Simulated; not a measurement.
# The substitutional impurity In_Sr in SrO (Fm-3m) at charge +1, part 2 of 2

One charge state (+1) of a substitutional impurity in SrO (Fm-3m), run in a cell of 54 host atoms with 1 Sr taken out and 1 In put in.

Plane-wave PAW DFT, r2SCAN; relaxation and single points of a defect supercell at fixed charge in a uniform background.

So far: Set-up; Geometry, r2SCAN.

### 3. Single point

Level of this step: plane-wave PAW DFT, r2SCAN; single point of a charged defect supercell on the structure relaxed with r2SCAN; PAW set soft_1.

The relaxed structure is kept and the sampling changed to a 2×2×2 shifted mesh. This run also reports how far each state near the gap is spread.

The sampling is now a 2×2×2 shifted mesh.

The input, qp1.point/input.yaml:

```yaml
crystal:
  checkpoint: "../qp1.relax.run"
  host: checkpoint
total_charge: 1
basis:
  ecutwfc: 500
  xc_grid: 2
hamiltonian:
  xc: r2scan
  pseudopotentials: { kind: paw, paw: { folder: soft_1 } }
kpoints:
  mp_grid: { grid: [2, 2, 2], shift: [0.5, 0.5, 0.5] }
scf:
  occupations: { method: fermi_dirac, width: 0.01 }
  max_iter: 60
output:
  forces: true
  eigenvalues: true
  charged_corrections:
    epsilon: 3.86
    static_epsilon: 21.43
    defect_position: [0.5, 0.5, 0.5]
  eigenstates: { localisation: true }
  populations: true
  band_densities: [{ bands: [v1, v1] }, { bands: [c1, c1] }]
  write_density: true
  write_potential: true
  volumetric_format: npy
checkpoint:
  read: "../qp1.relax.run"
  write: "../qp1.point.run"
  compress: false
  write_wavefunctions: false
  write_every: 100000
```

Started as:

```bash
$ dft run input.yaml --threads 4 --pin off --max-ram 15073MiB --backend cpu --events-out ev --progress --plain --runs-dir out
```

Numbers of over 12 decimals in the logs are rounded to 6 here.

What it wrote:

```text
[...]
crystal.checkpoint: the structure is that of <dir>, a `relax` run, at its step 5: its result, under r2scan at a charge of 1 e; 54 atoms read, 0 with a starting moment; crystal.structure_sha256 for this input is
[...]
Crystal: 54 atoms, lattice volume = 927.516 Å³
Basis set: ecut = 500 eV, 23505 PW (Γ), exchange–correlation on 160×160×160 points (8 copies of the dense FFT grid, shifted against one another)
Bands: 271, of which v1, the nominal top of the filled ones, is band 217 counted from 1 (216 counted from 0)
Symmetry: 1 space group operations
[...]
k-points: 4 of 8 (time reversal used)
[...]
Stability of the state it starts from, as read at its close in the unpolarized treatment: not read negative (Ritz values of 1 − χ₀K, real part plus size of imaginary part, from 1.0 to 1.4, by its mixing steps under no symmetry)
[...]
SCF iter   1: F=—  HF=-113493.892696 eV  |F-HF|=—  |Δ(HF+E_count)|=         —  Δρ=5.57e-4  dr2=2.96e-3  dr2_τ=1.53e-4  ethr=3.66e-7  ⟨swp⟩=12.0  Hψ=10940  notcnv=0  defer=22
eigensolver tolerance schedule calibrated: the retry pair's looser diagonalisation under-reported the residual by θ = 0.46 (0.12/decade); [...]
[...]
SCF iter   2: F=—  HF=-113493.892075 eV  |F-HF|=—  |Δ(HF+E_count)|=   6.21e-4  Δρ=2.73e-4  dr2=3.19e-4  dr2_τ=1.16e-4  ethr=3.66e-7  ⟨swp⟩=2.0  Hψ=2003  notcnv=0  defer=26
[...]
SCF iter   6: F=-113493.893741 eV  HF=-113493.893741 eV  |F-HF|=6.14e-9  |Δ(HF+E_count)|=   9.50e-8  Δρ=2.32e-6  dr2=2.99e-8  dr2_τ=6.11e-9  ethr=1.65e-11  ⟨swp⟩=16.5  Hψ=10305  notcnv=0
SCF 1 converged in 6 iterations: F = -113493.893741 eV  dr2 = 2.99e-8
[...]
SCF converged after 6 iterations
Free energy (F): -113493.893741 eV
[...]
Internal energy: -113493.893741 eV  (E = F + TS)
E sigma→0 (E₀):  -113493.893741 eV
Fermi energy:    9.372657 eV
[...]
--- Forces (eV/Å), atoms counted from 1 ---
  atom   1  Sr    -0.00074016    -0.00060861     0.00024506
  atom   2  O      0.00003187     0.00030779    -0.00017289
  [... 20 atoms left out ...]
  atom  23  Sr    -0.00007551    -0.00138852     0.00231812
  [... 3 atoms left out ...]
  atom  27  In     0.00040902    -0.00025898    -0.00022259
  [... 2 atoms left out ...]
  atom  30  O      0.00118553     0.00163920    -0.00858064
  [... 3 atoms left out ...]
  atom  34  O      0.00198072    -0.00739690     0.00097244
  [... 1 atom left out ...]
  atom  36  O      0.00808340    -0.00046980    -0.00093812
  [... 2 atoms left out ...]
  atom  39  Sr     0.00192488    -0.00213818    -0.00013532
  [... 5 atoms left out ...]
  atom  45  Sr    -0.00314759    -0.00160728    -0.00145182
  atom  46  O     -0.00814357     0.00176440     0.00172940
  [... 1 atom left out ...]
  atom  48  O     -0.00182740     0.00780070    -0.00086766
  [... 3 atoms left out ...]
  atom  52  O     -0.00158133    -0.00112659     0.00848313
  [... 2 atoms left out ...]
  max |Σ_I F_I| component: 5.16e-3 eV/Å
--- Charged-cell corrections in eV (Makov–Payne, q = +1.000 e, ε = 3.860 of the electrons, 21.430 with the ions) ---
[...]
E_corr1          = +0.552417  (monopole, q²α_M/2εL)
  F Makov-Payne    = n/a  (the rows are of the electrons' constant alone; dft place-levels tells what screens the charge)
[...]
--- Band table (eV) ---
[...]
[... further k-points left out ...]
--- Löwdin populations: 54 sites ---
  site symbol       q [e]
     0     Sr      8.3320
     1      O      7.3632
  [... 20 atoms left out ...]
    22     Sr      8.3177
  [... 3 atoms left out ...]
    26     In     12.1761
  [... 2 atoms left out ...]
    29      O      7.2081
  [... 3 atoms left out ...]
    33      O      7.2083
  [... 1 atom left out ...]
    35      O      7.2082
  [... 2 atoms left out ...]
    38     Sr      8.3176
  [... 5 atoms left out ...]
    44     Sr      8.3177
    45      O      7.2082
  [... 1 atom left out ...]
    47      O      7.2083
  [... 3 atoms left out ...]
    51      O      7.2081
  [... 2 atoms left out ...]
  spilling = 0.016986 (of n_electrons = 434.000000)
--- Band densities, each state counted as filled ---
  window                                       electrons  max residual (eV)  cut levels
  bands: [v1, v1]                               2.000000             1.0e-9           1
  bands: [c1, c1]                               2.000000             2.3e-4           0
```

Run time: 2.3 min. Hardware: 4 threads of Intel Xeon Platinum 8259CL at 2.50GHz (Skylake/Cascade Lake), shared host; peak memory 5.7 GiB.

Under r2SCAN at a 2×2×2 shifted mesh the largest force component on this structure is 0.01 eV/Å.

States next to the filling edge at the first k-point, on the run's own zero (eigenstates.tsv). The participation number counts the atoms that a state is spread over, of 54; bands count from 0.

```
spin  band  energy (eV)  occupation  participation  largest share on  share
both   211        7.349        2.00           20.3               O18   0.07
both   212        7.363        2.00           18.3               O26   0.08
both   213        7.365        2.00           18.9               O28   0.08
both   214        7.365        2.00           19.1               O26   0.09
both   215        7.449        2.00           20.9               O28   0.07
both   216        7.449        2.00           20.9               O28   0.07
both   217       11.289        0.00           12.3              In27   0.23
both   218       11.807        0.00           46.7               Sr5   0.03
both   219       11.807        0.00           46.7              Sr17   0.03
both   220       11.869        0.00           46.6               Sr5   0.03
both   221       12.283        0.00           47.3               Sr5   0.03
```

Under r2SCAN at the first k-point of a 2×2×2 shifted mesh, the highest filled state is spread over 21 of 54 atoms, and the lowest empty one, 3.84 eV above it, is spread over 12 of 54 atoms.

Valence electrons by atom (Löwdin), nearest atoms first, with the excess over far atoms of the same element, which can also hold differences between inequivalent host sites (the log counts sites from 0):

```
atom  distance from the centre (Å)  electrons  excess
In27                          0.01     12.176       -
 O48                          2.34      7.208  -0.161
 O46                          2.34      7.208  -0.161
 O52                          2.34      7.208  -0.161
 O30                          2.34      7.208  -0.161
 O36                          2.34      7.208  -0.161
 O34                          2.35      7.208  -0.161
Sr39                          3.62      8.318  -0.012
```

Smooth density of the highest filled band in the ac plane at fractional y = 0.500, through the centre, with atoms of Sr and In within 0.45 Å of it.

Values in units of 1e-3 Å⁻³, 13 rows by 16 columns, each cell a mean:
```
0.2 0.2 0.2 0.6 1.1 0.5 0.2 0.2 0.2 0.3 0.3 0.2 0.5 0.3 0.5 0.6
0.3 0.3 0.5 0.4 0.5 0.6 0.4 1.1 0.1 0.2 0.3 0.3 1.7 0.9 0.3 0.4
0.5 0.3 0.5 0.4 0.1 0.1 0.1 0.2 0.8 0.5 0.4 0.5 0.3 0.9 1.5 0.4
0.9 1.0 0.3 0.1 0.1 0.1 0.2 0.1 0.2 0.2 0.3 1.1 0.8 0.3 0.4 0.2
0.2 0.5 0.3 0.1 0.2 0.1 0.1 0.1 0.0 0.0 0.0 0.3 0.4 0.2 0.3 0.3
0.2 0.5 0.8 0.1 0.2 0.1 0.0 0.0 0.0 0.0 0.0 0.1 0.8 0.4 0.2 0.3
0.2 0.2 0.4 0.7 0.2 0.0 0.0 0.0 0.0 0.0 0.0 0.1 0.3 0.5 0.5 0.2
0.3 0.3 0.2 0.6 0.2 0.0 0.0 0.0 0.0 0.0 0.1 0.2 0.1 0.4 0.6 0.2
0.2 0.3 0.2 0.5 0.6 0.2 0.0 0.0 0.1 0.2 0.1 0.1 0.1 0.2 0.7 0.4
0.4 0.5 0.7 0.5 1.1 0.7 0.2 0.5 0.1 0.2 0.2 0.1 0.1 0.2 0.7 1.1
0.3 0.8 1.2 0.6 0.4 0.4 0.2 0.9 0.4 0.2 0.1 0.1 0.4 0.5 0.4 0.3
0.4 0.3 0.4 1.7 0.4 0.3 0.3 0.1 0.7 0.6 0.5 0.9 0.4 0.5 0.3 0.2
0.4 0.6 0.2 0.5 0.3 0.2 0.3 0.2 0.2 0.2 0.2 0.9 0.8 0.2 0.3 0.1
```
Columns run along a (10.9 Å), rows up along c (10.9 Å). Atoms in or near the plane, at fractional coordinates: Sr at (0.17, 0.17), Sr at (0.17, 0.50), Sr at (0.17, 0.83), Sr at (0.50, 0.17), In at (0.50, 0.50), Sr at (0.50, 0.83), Sr at (0.83, 0.17), Sr at (0.83, 0.50), Sr at (0.83, 0.83).

Smooth density of the lowest empty band in the ac plane at fractional y = 0.500, through the centre, with atoms of Sr and In within 0.45 Å of it.

Ten even steps from '0' (-0.069 Å⁻³) to '9' (0.077 Å⁻³), each cell a mean:
```
4444444444444444444444444444444
4444444444444444444444444444444
4444444444444444444444444444444
4444444444444444444444444444444
4444445444444445444444444444444
4444444444444444444444444444444
4444444444444444444444444444444
4444444444455555444444444444444
4444444444556766554444444444444
4444444444568999765444444444444
4444444444569966996544444444444
4444445444568940289654445444444
4444444444456983269755444444444
4444444444445689899865444444444
4444444444444557888755444444444
4444444444444445555554444444444
4444444444444444444444444444444
4444444444444444444444444444444
4444444444444445444444445444444
4444444444444444444444444444444
4444444444444444444444444444444
4444444444444444444444444444444
4444444444444444444444444444444
4444444444444444444444444444444
```
Columns run along a (10.9 Å), rows up along c (10.9 Å). Atoms in or near the plane, at fractional coordinates: Sr at (0.17, 0.17), Sr at (0.17, 0.50), Sr at (0.17, 0.83), Sr at (0.50, 0.17), In at (0.50, 0.50), Sr at (0.50, 0.83), Sr at (0.83, 0.17), Sr at (0.83, 0.50), Sr at (0.83, 0.83).

Valence density in the ac plane at fractional y = 0.500, through the centre, with atoms of Sr and In within 0.45 Å of it. It is the smooth field of the valence electrons, not physical close to the nuclei.

Ten steps, logarithmic in the rise over the least value, from '_' (0.05 × 1e0 e/Å³) to '@' (9.08 × 1e0 e/Å³), each cell a mean:
```
____......______________......________________......__________
__..--====--::________..--==++==::__________::==++==--..______
__::==**##**++--______..==**##****==..______--++**##**==::____
__..==**##**##**--______--**##**##**--..____::++##******++::__
____::++**####**==..____..==**######++::______--**######**--__
______::==******==::______..==++****++::______..--++****++--..
________..::----::..________..::------..__________..::----::__
________________________....__________________________________
____......____________..........____________........__________
__..--==++==::______....::======::....______::==++==--..______
__::==**##**++--..____..--**%%%%**--..____..--++####**==::____
__..==**##**##**--____..::**@@@@@@##--..____::++##******==::__
____::++**####**==..____..==##@@@@%%++::..__..--**######**--__
______::==******==::____....--**##**==::..____..--++****++--..
__________::----::..________....::--::....________..::----::__
__________________________________......______________________
____......______________........____..______........__________
__..--==++==::________..--==++==--..______..::==++==--..______
__::++**##**++--______..==**####**==..______--++####**++::____
__..==**##**##++--______--**##**##**==..____::++##******++::__
____::++**####**==..____..==**######++::______--**######**--__
______::==******==..______..--++****++::________--++****++--..
________..::----::..__________..----::..__________..::----::__
______________________________________________________________
```
Columns run along a (10.9 Å), rows up along c (10.9 Å). Atoms in or near the plane, at fractional coordinates: Sr at (0.17, 0.17), Sr at (0.17, 0.50), Sr at (0.17, 0.83), Sr at (0.50, 0.17), In at (0.50, 0.50), Sr at (0.50, 0.83), Sr at (0.83, 0.17), Sr at (0.83, 0.50), Sr at (0.83, 0.83).

From the caveats of place-levels on the r2SCAN run of this state at a 2×2×2 shifted mesh, each cut to its opening words:

- charge +1: it parts from the run at its places by a charge that spreads by about 2.9 Å along one vector (1.5 Å or more is wide), by its potential at epsilon 3.86, taken [...]
- charge +1: its alignment with the host at atomic sites is doubtful: the cell is too small to show whether the defect's potential has decayed: take a larger one

### 4. Summary of results

```
charge                                                                 : +1
total moment                                                           : none, the run has no spin polarisation
energy gained in the first finished relaxation of this state as set up : 1.40 eV, from the randomly displaced start
largest displacement from the ideal sites                              : 0.24 Å
neighbours of In27                                                     : O 2.34, O 2.34, O 2.34, O 2.34, O 2.34, O 2.34 Å
move of In27 off its site                                              : 0.00 Å
highest filled state at the first k-point                              : spread over 21 of 54 atoms
lowest empty state at the first k-point                                : 3.84 eV above it, spread over 12 of 54 atoms
```

At charge +1 the cell relaxes by 1.40 eV from its start (a figure that depends in part on that start) in its first finished relaxation; after the last one (r2SCAN) atoms stand up to 0.24 Å from the ideal sites; at the first k-point the highest filled state is spread over 21 of 54 atoms and the lowest empty one lies 3.84 eV above it. place-levels (r2SCAN) holds charge +1 at 0 μB, and puts (+1/0) at 2.88 eV (no change of the lowest state) above the valence top, with a gap of 3.80 eV. The energy fell by 1.404 eV from the randomly displaced start; against the sites as typed, O30 ends farthest off, by 0.24 Å, once the mean shift is taken out. Against a neutral run at the same places, place-levels reads the difference in charge as wide (2.91 Å where it is widest against the cell, wide from 1.55 Å); the carrier so read can be that of either run. Keep in mind: r2SCAN makes the gap too small and tends to spread out bound carriers; spin–orbit coupling, which can matter with heavy atoms, is left out.

[Logs are printed without paths, hosts, clocks, repeated set-up lines and the standing remarks that a program may print on its own settings, such as how far it seeks lower states.]

[Hosts, paths, dates, database ids (printed as entryN), source tags and the programs' standing remarks are cut or masked in the printed files.]

[A defect's name tells the site on which it was built; relaxed atoms can leave that site.]

[For some hosts the program warned that the k-mesh of the response run may be too coarse for force constants and the static dielectric constant; such warnings are not shown here.]
